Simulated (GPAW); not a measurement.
**A GW chain in GPAW: CaMoO4 (I4_1/a)**

Wanted: ground state, empty states, screening and self-energy for CaMoO4 (I4_1/a).

Calculated with GPAW 26.7.0; LDA and many-body steps on it, plane waves.

**The experiments to reproduce.**

- Gap 4.5 ± 0.05 eV: direct optical gap from absorption edge; optical absorption; bulk crystal (thin platelet cleaved from flux-grown single crystal) (“The high-pressure behavior of CaMoO4”, 2017, arxiv:1709.09825).

## (1) Starting point

It takes space group I4_1/a (No. 88, tetragonal). Conventional cell: a = 5.224 Å, b = 5.224 Å, c = 11.428 Å, α = 90.00°, β = 90.00°, γ = 90.00°. Nearest to Ca lie 8 O at 2.44 to 2.47 Å. Mo has 4 O at 1.77 Å nearest. Nearest to O lie 1 Mo at 1.77 Å and 2 Ca at 2.44 to 2.47 Å. Farther neighbours and most contacts between anions are not listed.

The cell and positions come from the Crystallography Open Database and are kept as given unless a step says otherwise.

## (2) Ground state

This step: GPAW 26.7.0; DFT, LDA, plane waves, PAW.

The ground-state density comes first.

Input file run.py:

```python
import json
import numpy as np
from gpaw.mpi import world
from ase import Atoms
from gpaw import GPAW, PW, FermiDirac

atoms = Atoms(['Ca', 'Ca', 'Mo', 'Mo', 'O', 'O', 'O', 'O', 'O', 'O', 'O', 'O'],
    cell=[[-2.6118000000, 2.6118000000, 5.7142500000],
      [2.6118000000, -2.6118000000, 5.7142500000],
      [2.6118000000, 2.6118000000, -5.7142500000]],
    scaled_positions=[[0.7500000000, 0.2500000000, 0.5000000000],
      [0.0000000000, 0.0000000000, 0.0000000000],
      [0.2500000000, 0.7500000000, 0.5000000000],
      [0.5000000000, 0.5000000000, 0.0000000000],
      [0.5777600000, 0.9824600000, 0.8914200000],
      [0.7324600000, 0.3410400000, 0.9047000000],
      [0.0910400000, 0.6863400000, 0.1085800000],
      [0.4363400000, 0.8277600000, 0.0953000000],
      [0.1722400000, 0.2675400000, 0.6085800000],
      [0.0175400000, 0.9089600000, 0.5953000000],
      [0.6589600000, 0.5636600000, 0.3914200000],
      [0.3136600000, 0.4222400000, 0.4047000000]],
    pbc=(True, True, True))
calc = GPAW(mode=PW(600),
    xc='LDA',
    kpts={'size': (6, 6, 6), 'gamma': True},
    occupations=FermiDirac(0.001),
    nbands=-12,
    convergence={'density': 1e-6, 'bands': -3},
    maxiter=100,
    txt='gs.txt')
atoms.calc = calc
res = {'energy': atoms.get_potential_energy(), 'forces': atoms.get_forces(), 'stress': atoms.get_stress()}
kpts = calc.get_ibz_k_points()
res['kpts'] = kpts
res['eigenvalues'] = [calc.get_eigenvalues(kpt=k) for k in range(len(kpts))]
res['n_electrons'] = calc.get_number_of_electrons()
calc.write('gs.gpw')

if world.rank == 0:
    with open('result.json', 'w') as f:
        json.dump(res, f, default=lambda x: x.tolist())
```

The run is started by

```bash
> mpirun -n 8 gpaw python run.py
```

Numbers of over 12 decimals in the logs are rounded to 6 here.

Output:

```text
__  _  _
 | _ |_)|_||  |
 |__||  | ||/\| - 26.7.0

Input parameters:
  mode=PW(ecut=600.0),
  convergence={'density': 1e-06, 'bands': -3},
  kpts=MonkhorstPack(size=(6, 6, 6), gamma=True),
  maxiter=100,
  nbands=-12,
  occupations=Occupations(name='fermi-dirac', width=0.001, fixmagmom=False),
  xc=XC(name='LDA')
  [... matrices ...]
Diagonalizing LCAO Hamiltonian
Converting LCAO to pw mode

          O
        MoO
                 O
         Ca
           O OMo
           O
                 O

        Ca   O

Atoms  # Å, Bohr magnetons
|    | symbol |        x |         y |         z |    initial magnetic moments |
|  0 |     Ca | 0.000000 |  2.611800 |  2.857125 | ( 0.0000,  0.0000,  0.0000) |
|  1 |     Ca | 0.000000 |  0.000000 |  0.000000 | ( 0.0000,  0.0000,  0.0000) |
|  2 |     Mo | 2.611800 |  0.000000 |  2.857125 | ( 0.0000,  0.0000,  0.0000) |
|  3 |     Mo | 0.000000 |  0.000000 |  5.714250 | ( 0.0000,  0.0000,  0.0000) |
|  4 |      O | 3.385206 |  1.271215 |  3.821690 | ( 0.0000,  0.0000,  0.0000) |
|  5 |      O | 1.340585 |  3.385206 |  0.964565 | ( 0.0000,  0.0000,  0.0000) |
|  6 |      O | 1.838394 | -1.271215 |  3.821690 | ( 0.0000,  0.0000,  0.0000) |
|  7 |      O | 1.271215 | -0.773406 |  6.678815 | ( 0.0000,  0.0000,  0.0000) |
|  8 |      O | 1.838394 |  1.340585 | -0.964565 | ( 0.0000,  0.0000,  0.0000) |
|  9 |      O | 3.883015 | -0.773406 |  1.892560 | ( 0.0000,  0.0000,  0.0000) |
| 10 |      O | 0.773406 |  1.271215 |  4.749685 | ( 0.0000,  0.0000,  0.0000) |
| 11 |      O | 1.340585 |  0.773406 |  1.892560 | ( 0.0000,  0.0000,  0.0000) |

Unit cell  # Å
| periodic |         x |         y |         z |  lengths |     angles |
|      yes | -2.611800 |  2.611800 |  5.714250 | 6.804091 | 134.854362 |
|      yes |  2.611800 | -2.611800 |  5.714250 | 6.804091 | 134.854362 |
|      yes |  2.611800 |  2.611800 | -5.714250 | 6.804091 |  65.756573 |

Number of symmetries: 4
Symmetry operations  # r_c * U_cc + t_c -> r_c
|   | kind |            matrix            |
| 0 |  E   |  1, 0, 0,  0, 1, 0,  0, 0, 1 |
| 1 |  C2  |  0, 1, 0,  1, 0, 0, -1,-1,-1 |
| 2 |  S4  |  0, 0, 1, -1,-1,-1,  0, 1, 0 |
| 3 |  S4  | -1,-1,-1,  0, 0, 1,  1, 0, 0 |

BZ-sampling:
  Number of BZ points: 216
  Number of IBZ points: 36

  Monkhorst-Pack size: [6, 6, 6]
  Monkhorst-Pack shift: [0.083333, 0.083333, 0.083333]

K-points  # in reciprocal-cell coordinates
|     |                                coordinates |     weight |
|   0 | (  0.00000000,   0.00000000,   0.00000000) | 0.00462963 |
|   1 | (  0.16666667,  -0.16666667,   0.00000000) | 0.01851852 |
|   2 | (  0.16666667,  -0.16666667,   0.16666667) | 0.01851852 |
|   3 | (  0.16666667,   0.00000000,   0.00000000) | 0.03703704 |
|   4 | (  0.16666667,   0.16666667,  -0.16666667) | 0.00925926 |
|   5 | (  0.33333333,  -0.33333333,  -0.16666667) | 0.01851852 |
|   6 | (  0.33333333,  -0.33333333,   0.00000000) | 0.01851852 |
|   7 | (  0.33333333,  -0.33333333,   0.16666667) | 0.01851852 |
|   8 | (  0.33333333,  -0.33333333,   0.33333333) | 0.01851852 |
|   9 | (  0.33333333,  -0.16666667,  -0.16666667) | 0.03703704 |
| ... |                                            |            |
|  35 | (  0.50000000,   0.50000000,   0.50000000) | 0.00462963 |

Plane wave coefficients: 5235
Cutoff: 600.0 eV

Spin-components: 1 (collinear spins)
Bands:           60
Projectors:      62
Spin-degeneracy: 2
Datatype:        complex128

  Storage: CPU
  Wave functions: 179_124_480 bytes (22_390_560 per core)
  Projectors: 110_460_096 bytes (13_807_512 per core)
  [... matrices ...]
Parallelization:
  kpt:    4
  domain: 2
  band:   1

Density:
  Valence electrons: 96.0
  Components: 1
  Grid points: [40 40 40]
  Charge: 0.0  # |e|

Potential:
  Grid points: [40 40 40]

species:
  Ca:
    name:    Calcium
    Z:       20.0
    valence: 10
    core:    10
    charge:  0.0  # [|e|]
    compensation charges:
      type: gauss
      rc: 0.37  # [Å]
      lmax: 2
    cutoffs:
      filter: 2.10  # [Å]
      core: 1.17  # [Å]
    projectors
    | kind |    occ | energy [eV] | rcut [Å] |
    |   3s |  2.000 |     -46.826 |    1.175 |
    |   4s |  2.000 |      -3.864 |    1.175 |
    |   3p |  6.000 |     -27.986 |    1.154 |
    |    p |        |      -0.774 |    1.154 |
    |    d |        |       0.000 |    0.937 |

    Using partial waves for Ca as LCAO basis

  Mo:
    name:    Molybdenum
    Z:       42.0
    valence: 14
    core:    28
    charge:  0.0  # [|e|]
    compensation charges:
      type: gauss
      rc: 0.38  # [Å]
      lmax: 2
    cutoffs:
      filter: 2.16  # [Å]
      core: 1.42  # [Å]
    projectors
    | kind |    occ | energy [eV] | rcut [Å] |
    |   4s |  2.000 |     -64.384 |    1.238 |
    |   5s |  1.000 |      -4.319 |    1.238 |
    |   4p |  6.000 |     -38.595 |    1.296 |
    |   5p |  0.000 |      -1.161 |    1.296 |
    |   4d |  5.000 |      -3.933 |    1.296 |
    |    d |        |      23.278 |    1.296 |

    Using partial waves for Mo as LCAO basis

  O:
    name:    Oxygen
    Z:       8.0
    valence: 6
    core:    2
    charge:  0.0  # [|e|]
    compensation charges:
      type: gauss
      rc: 0.21  # [Å]
      lmax: 2
    cutoffs:
      filter: 1.17  # [Å]
      core: 0.83  # [Å]
    projectors
    | kind |    occ | energy [eV] | rcut [Å] |
    |   2s |  2.000 |     -23.752 |    0.688 |
    |   2p |  4.000 |      -9.195 |    0.598 |
    |    s |        |       3.459 |    0.688 |
    |    p |        |      18.016 |    0.598 |
    |    d |        |       0.000 |    0.619 |

    Using partial waves for O as LCAO basis

Reference energy: -273195.716331  # eV

eigensolver:
  PPCG
  Converge bands: -3
  niter=2

density mixing:
  MSR1-Mixer
  Pratt-step length: 0.05
  Maximum mixing coefficient: 0.75
  Old densities: 10
  SVD Regularization: 0.005
  Good broyden scale: 1.0
  Trust region scale: 1.0
  Backstep threshold: 4.0
  History deletion threshold: 6.0
  Fourier metric: weight=20.0, sigma=0.015

occupation numbers:
  Fermi-Dirac:
    width: 0.0010  # eV

poisson solver:
  ecut: 4800.0  # eV

xc functional:
  name: None

Initialization done in: 22.074 s

convergence criteria:
- Maximum integral of absolute [dens]ity change: 1e-06 electrons / valence electron
- Maximum [total energy] change in last 3 cyles: 0.0005 eV / valence electron
- Maximum integral of absolute [eigenst]ate change: 4e-08 eV^2 / valence electron
maximum number of iterations: 100

SCF iterations
|iter     |     time |      energy | eigst |  dens |
|iter:   1|  | -129.979234 | +0.70 |       |
|iter:   2|  | -122.769563 | -0.16 | -0.78 |
|iter:   3|  | -109.992183 | +0.36 | -0.85 |
|iter:   4|  | -108.509003 | -0.44 | -1.34 |
|iter:   5|  | -108.385669 | -1.42 | -1.62 |
|iter:   6|  | -108.373080 | -1.94 | -2.00 |
|iter:   7|  | -108.372649c| -2.36 | -2.79 |
|iter:   8|  | -108.372482c| -2.72 | -3.23 |
|iter:   9|  | -108.372477c| -3.05 | -3.95 |
|iter:  10|  | -108.372477c| -3.43 | -4.50 |
|iter:  11|  | -108.372477c| -3.76 | -5.09 |
|iter:  12|  | -108.372477c| -4.08 | -5.84 |
|iter:  13|  | -108.372477c| -4.39 | -6.31c|
|iter:  14|  | -108.372477c| -4.64 | -6.85c|
|iter:  15|  | -108.372477c| -4.99 | -7.59c|
|iter:  16|  | -108.372477c| -5.29 | -8.00c|
|iter:  17|  | -108.372477c| -5.63 | -8.81c|
|iter:  18|  | -108.372477c| -5.90 | -9.35c|
|iter:  19|  | -108.372477c| -6.23 | -9.54c|
|iter:  20|  | -108.372477c| -6.50 | -9.78c|
|iter:  21|  | -108.372477c| -6.79 |-10.17c|
|iter:  22|  | -108.372477c| -7.03 |-10.59c|
|iter:  23|  | -108.372477c| -7.33 |-11.16c|
|iter:  24|  | -108.372477c| -7.56c|-11.47c|

Converged in 24 steps
SCF loop duration: 188.929 s (7.872 s/step)
Energy contributions relative to reference atoms: (reference = -273195.716331)
  [... matrices ...]
Energy contributions:
  Kinetic:          40.110595
  Coulomb:         -60.624011
  Zero:             -1.636945
  External:          0.000000
  Xc:              -86.222117
  Entropy:          -0.000000
  Spinorbit:         0.000000
  ----------------------------
  Free energy:    -108.372477
  Extrapolated:   -108.372477

dipole moment: (-1.563433, -35.607691, 2.818567)  # |e|*Ang

Fermi level: 5.426
Eigenvalues  # (at kpt = [0.000, 0.000, 0.000])
| band index |      eig [eV] | occ [0-2] |
|          0 |       -57.206 |     2.000 |
|        ... |               |           |
|         40 |         2.393 |     2.000 |
|         41 |         2.393 |     2.000 |
|         42 |         2.443 |     2.000 |
|         43 |         2.443 |     2.000 |
|         44 |         2.899 |     2.000 |
|         45 |         3.264 |     2.000 |
|         46 |         3.598 |     2.000 |
|         47 |         3.598 |     2.000 |
|         48 |         6.952 |     0.000 |
[...]
|         55 |         9.598 |     0.000 |
|        ... |               |           |
|         59 |        11.322 |     0.000 |

Gap: 3.354 eV
Transition (v -> c):
  (s=0, k=0, n=47, [0.00, 0.00, 0.00]) -> (s=0, k=0, n=48, [0.00, 0.00, 0.00])
No difference between direct/indirect transitions

Forces  # eV/Ang
|        x |        y |        z |
|  0.00000 |  0.00000 |  0.00000 |  # Ca   0
|  0.00000 |  0.00000 |  0.00000 |  # Ca   1
|  0.00000 |  0.00000 |  0.00000 |  # Mo   2
|  0.00000 |  0.00000 |  0.00000 |  # Mo   3
| -0.26559 | -0.48441 | -0.33018 |  # O    4
|  0.48441 | -0.26559 | -0.33018 |  # O    5
|  0.26559 |  0.48441 | -0.33018 |  # O    6
| -0.48441 |  0.26559 | -0.33018 |  # O    7
|  0.26559 |  0.48441 |  0.33018 |  # O    8
| -0.48441 |  0.26559 |  0.33018 |  # O    9
| -0.26559 | -0.48441 |  0.33018 |  # O   10
|  0.48441 | -0.26559 |  0.33018 |  # O   11

Force computation time: 0.664  # s

Stress tensor  # eV/Ang^3
|         x |         y |         z |
|  0.081741 |  0.000000 | -0.000000 |
|  0.000000 |  0.081741 | -0.000000 |
| -0.000000 | -0.000000 |  0.080988 |

Stress computation time: 3.145  # s

# Writing to gs.gpw (mode='')
  [... matrices ...]
```

Wall time 3.7 min (8 MPI ranks of Arm Neoverse V1, shared host); peak memory 2 GiB; 20 min of CPU time.

Numbers from this step:

* total energy: -108.3725 eV
* gap: 3.354 eV
* k of the valence top: 0, 0, 0
* k of the conduction bottom: 0, 0, 0
* least direct gap: 3.354 eV
* pressure: -13.06 GPa

The gap is direct, at Γ. The pressure of -13 GPa says that this functional would shrink the cell; it is kept.

## (3) Bands along the symmetry lines

Levels along a band path, at the cheap level, show where the edges lie and whether the meshes to come will hold them.

Input file run.py:

```python
import json
import numpy as np
from gpaw.mpi import world
from gpaw import GPAW

path = [[0.000000, 0.000000, 0.000000],
    [0.000000, 0.000000, 0.062500],
    [0.000000, 0.000000, 0.125000],
    [0.000000, 0.000000, 0.187500],
    [0.000000, 0.000000, 0.250000],
    [0.000000, 0.000000, 0.312500],
    [0.000000, 0.000000, 0.375000],
    [0.000000, 0.000000, 0.437500],
    [0.000000, 0.000000, 0.500000],
    [0.031250, 0.031250, 0.468750],
    [0.062500, 0.062500, 0.437500],
    [0.093750, 0.093750, 0.406250],
    [0.125000, 0.125000, 0.375000],
    [0.156250, 0.156250, 0.343750],
    [0.187500, 0.187500, 0.312500],
    [0.218750, 0.218750, 0.281250],
    [0.250000, 0.250000, 0.250000],
    [0.218750, 0.281250, 0.218750],
    [0.187500, 0.312500, 0.187500],
    [0.156250, 0.343750, 0.156250],
    [0.125000, 0.375000, 0.125000],
    [0.093750, 0.406250, 0.093750],
    [0.062500, 0.437500, 0.062500],
    [0.031250, 0.468750, 0.031250],
    [0.000000, 0.500000, 0.000000],
    [0.000000, 0.437500, 0.000000],
    [0.000000, 0.375000, 0.000000],
    [0.000000, 0.312500, 0.000000],
    [0.000000, 0.250000, 0.000000],
    [0.000000, 0.187500, 0.000000],
    [0.000000, 0.125000, 0.000000],
    [0.000000, 0.062500, 0.000000],
    [0.000000, 0.000000, 0.000000],
    [0.062500, 0.062500, -0.062500],
    [0.125000, 0.125000, -0.125000],
    [0.187500, 0.187500, -0.187500],
    [0.250000, 0.250000, -0.250000],
    [0.312500, 0.312500, -0.312500],
    [0.375000, 0.375000, -0.375000],
    [0.437500, 0.437500, -0.437500],
    [0.500000, 0.500000, -0.500000],
    [0.475278, 0.524722, -0.475278],
    [0.450557, 0.549443, -0.450557],
    [0.425835, 0.574165, -0.425835],
    [0.401114, 0.598886, -0.401114],
    [0.376392, 0.623608, -0.376392],
    [0.351671, 0.648329, -0.351671],
    [0.326949, 0.673051, -0.326949],
    [0.302228, 0.697772, -0.302228],
    [-0.302228, 0.302228, 0.302228],
    [-0.264449, 0.264449, 0.264449],
    [-0.226671, 0.226671, 0.226671],
    [-0.188892, 0.188892, 0.188892],
    [-0.151114, 0.151114, 0.151114],
    [-0.113335, 0.113335, 0.113335],
    [-0.075557, 0.075557, 0.075557],
    [-0.037778, 0.037778, 0.037778],
    [0.000000, 0.000000, 0.000000],
    [0.000000, 0.000000, 0.500000],
    [-0.013057, 0.013057, 0.500000],
    [-0.026114, 0.026114, 0.500000],
    [-0.039171, 0.039171, 0.500000],
    [-0.052228, 0.052228, 0.500000],
    [-0.065285, 0.065285, 0.500000],
    [-0.078342, 0.078342, 0.500000],
    [-0.091399, 0.091399, 0.500000],
    [-0.104456, 0.104456, 0.500000],
    [0.500000, 0.500000, -0.104456],
    [0.500000, 0.500000, -0.153899],
    [0.500000, 0.500000, -0.203342],
    [0.500000, 0.500000, -0.252785],
    [0.500000, 0.500000, -0.302228],
    [0.500000, 0.500000, -0.351671],
    [0.500000, 0.500000, -0.401114],
    [0.500000, 0.500000, -0.450557],
    [0.500000, 0.500000, -0.500000]]
calc = GPAW('gs.gpw').fixed_density(kpts=path,
    symmetry='off',
    nbands=58,
    convergence={'bands': 54},
    txt='bands.txt')
res = {}
kpts = calc.get_ibz_k_points()
res['kpts'] = kpts
res['eigenvalues'] = [calc.get_eigenvalues(kpt=k) for k in range(len(kpts))]
res['n_electrons'] = calc.get_number_of_electrons()

if world.rank == 0:
    with open('result.json', 'w') as f:
        json.dump(res, f, default=lambda x: x.tolist())
```

The run is started by

```bash
> mpirun -n 8 gpaw python run.py
```

Output:

```text
Diagonalizing LCAO Hamiltonian
Converting LCAO to pw mode
convergence criteria:
- Maximum integral of absolute [eigenst]ate change: 4e-08 eV^2 / valence electron
maximum number of iterations: 100

SCF iterations
|iter     |     time |      energy | eigst |  dens |
|iter:   1|  |             | +0.73 |       |
|iter:   2|  |             | -0.33 |       |
|iter:   3|  |             | -0.98 |       |
[...]
|iter:  19|  |             | -7.00 |       |
|iter:  20|  |             | -7.29 |       |
|iter:  21|  |             | -7.46c|       |
SCF steps: 21
  __  _  _
 | _ |_)|_||  |
 |__||  | ||/\| - 26.7.0

Input parameters:
  mode=PW(ecut=600.0),
  convergence={'bands': 54},
  gpts=array([40, 40, 40]),
  kpts=KPoints(kpts=array([[ 0.      ,  0.      ,  0.      ],
         [ 0.      ,  0.      ,  0.0625  ],
         [ 0.      ,  0.      ,  0.125   ],
         [ 0.      ,  0.      ,  0.1875  ],
[...]
[ 0.475278,  0.524722, -0.475278],
         [ 0.450557,  0.549443, -0.450557],
         [ 0.425835,  0.574165, -0.425835],
[...]
[ 0.326949,  0.673051, -0.326949],
         [ 0.302228,  0.697772, -0.302228],
         [-0.302228,  0.302228,  0.302228],
         [-0.264449,  0.264449,  0.264449],
         [-0.226671,  0.226671,  0.226671],
[...]
[-0.075557,  0.075557,  0.075557],
         [-0.037778,  0.037778,  0.037778],
         [ 0.      ,  0.      ,  0.      ],
         [ 0.      ,  0.      ,  0.5     ],
         [-0.013057,  0.013057,  0.5     ],
         [-0.026114,  0.026114,  0.5     ],
         [-0.039171,  0.039171,  0.5     ],
[...]
[-0.091399,  0.091399,  0.5     ],
         [-0.104456,  0.104456,  0.5     ],
         [ 0.5     ,  0.5     , -0.104456],
         [ 0.5     ,  0.5     , -0.153899],
         [ 0.5     ,  0.5     , -0.203342],
[...]
[ 0.5     ,  0.5     , -0.401114],
         [ 0.5     ,  0.5     , -0.450557],
         [ 0.5     ,  0.5     , -0.5     ]])),
  maxiter=100,
  nbands=58,
  occupations=Occupations(name='fermi-dirac', width=0.001, fixmagmom=False),
  parallel={},
  symmetry=Symmetry(point_group=False, time_reversal=False),
  xc=XC(name='LDA')
```

It took 5.3 min on 8 MPI ranks; peak memory 3 GiB; 34 min of CPU time.

This step gave:

* gap: 3.354 eV
* k of the valence top: 0, 0, 0
* k of the conduction bottom: 0, 0, 0
* least direct gap: 3.354 eV

The gap is 3.354 eV, as in the run before at this level.

Electronic bands along the path, in eV, zero at the top of the highest filled band:

| point | band 45 | band 46 | band 47 | band 48 | band 49 | band 50 | band 51 | band 52 |
| --- | --- | --- | --- | --- | --- | --- | --- | --- |
| Γ | -0.70 | -0.33 | 0.00 | 0.00 | 3.35 | 3.79 | 4.12 | 4.16 |
| halfway | -0.53 | -0.47 | -0.45 | -0.18 | 3.57 | 3.96 | 3.98 | 4.29 |
| X | -0.57 | -0.57 | -0.46 | -0.46 | 3.68 | 3.68 | 4.22 | 4.22 |
| halfway | -0.56 | -0.56 | -0.48 | -0.48 | 3.68 | 3.68 | 4.22 | 4.22 |
| P | -0.56 | -0.56 | -0.50 | -0.50 | 3.68 | 3.68 | 4.22 | 4.22 |
| halfway | -0.65 | -0.58 | -0.39 | -0.29 | 3.67 | 3.84 | 4.06 | 4.22 |
| N | -0.62 | -0.56 | -0.34 | -0.27 | 3.74 | 3.91 | 3.98 | 4.18 |
| halfway | -0.73 | -0.36 | -0.19 | -0.16 | 3.52 | 3.87 | 4.04 | 4.19 |
| Γ | -0.70 | -0.33 | 0.00 | 0.00 | 3.35 | 3.79 | 4.12 | 4.16 |
| halfway | -0.67 | -0.23 | -0.04 | -0.04 | 3.41 | 3.72 | 3.98 | 4.01 |
| M | -0.44 | -0.44 | -0.07 | -0.07 | 3.58 | 3.58 | 3.85 | 3.85 |
| halfway | -0.48 | -0.41 | -0.19 | -0.08 | 3.66 | 3.68 | 3.88 | 3.91 |
| S | -0.60 | -0.47 | -0.33 | -0.15 | 3.77 | 3.82 | 3.98 | 4.05 |
| jump to S0 | -0.60 | -0.47 | -0.33 | -0.15 | 3.77 | 3.82 | 3.98 | 4.05 |
| halfway | -0.54 | -0.47 | -0.25 | -0.22 | 3.56 | 3.92 | 4.04 | 4.24 |
| Γ | -0.70 | -0.33 | 0.00 | 0.00 | 3.35 | 3.79 | 4.12 | 4.16 |
| jump to X | -0.57 | -0.57 | -0.46 | -0.46 | 3.68 | 3.68 | 4.22 | 4.22 |
| halfway | -0.62 | -0.55 | -0.45 | -0.41 | 3.65 | 3.72 | 4.19 | 4.21 |
| R | -0.64 | -0.53 | -0.41 | -0.34 | 3.64 | 3.78 | 4.14 | 4.18 |
| jump to G | -0.64 | -0.53 | -0.41 | -0.34 | 3.64 | 3.78 | 4.14 | 4.18 |
| halfway | -0.43 | -0.38 | -0.21 | -0.18 | 3.66 | 3.79 | 3.91 | 3.96 |
| M | -0.44 | -0.44 | -0.07 | -0.07 | 3.58 | 3.58 | 3.85 | 3.85 |

(Part 1 of 2 ends here.)

[Paths, hosts, dates, memory and timing lines, banners, echoed tables and standing remarks are left out of the program output.]

[Logs are printed without paths, hosts, clocks, repeated set-up lines and the standing remarks that a program may print on its own settings, such as how far it seeks lower states.]

[Runs of the session that timed out or met a known fault of the program may be left out.]

[Hosts, paths, dates, database ids (printed as entryN), source tags and the programs' standing remarks are cut or masked in the printed files.]
